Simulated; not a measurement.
```json
{"subject": "ZnF2 (P4_2/mnm) as a reference phase", "lattice_ang": [[4.7174, -0.0, -0.0], [-0.0, 4.7174, 0.0], [-0.0, 0.0, 3.1296]], "atoms": [["Zn", 0.5, 0.5, 0.5], ["Zn", 1.0, 1.0, 1.0], ["F", 0.6961, 0.6961, 0.0], ["F", 0.8039, 0.1961, 0.5], ["F", 0.3039, 0.3039, 1.0], ["F", 0.1961, 0.8039, 0.5]], "method": "plane-wave PAW DFT, PBEsol; relaxation of a reference phase for chemical potentials; PAW set soft_1", "program": "unnamed code", "settings": "cutoff 420 eV, 6×6×9 k-mesh, smearing width 0.01 eV, PAW set soft 1", "cost": "1 run, 6.7 s in all on 4 threads of Arm Neoverse V2, shared host (the runs of this entry)", "results": {"formation_energy_from_zn_hcp_and_f_f2_molecule": "-2.294 eV/atom", "volume_per_atom_start_and_end": "11.55 and 11.61 Å³", "cell_vectors_at_the_end_lengths": "4.717, 4.717, 3.130 Å"}}
```

[Logs are printed without paths, hosts, clocks, repeated set-up lines and the standing remarks that a program may print on its own settings, such as how far it seeks lower states.]

[Hosts, paths, dates, database ids (printed as entryN), source tags and the programs' standing remarks are cut or masked in the printed files.]
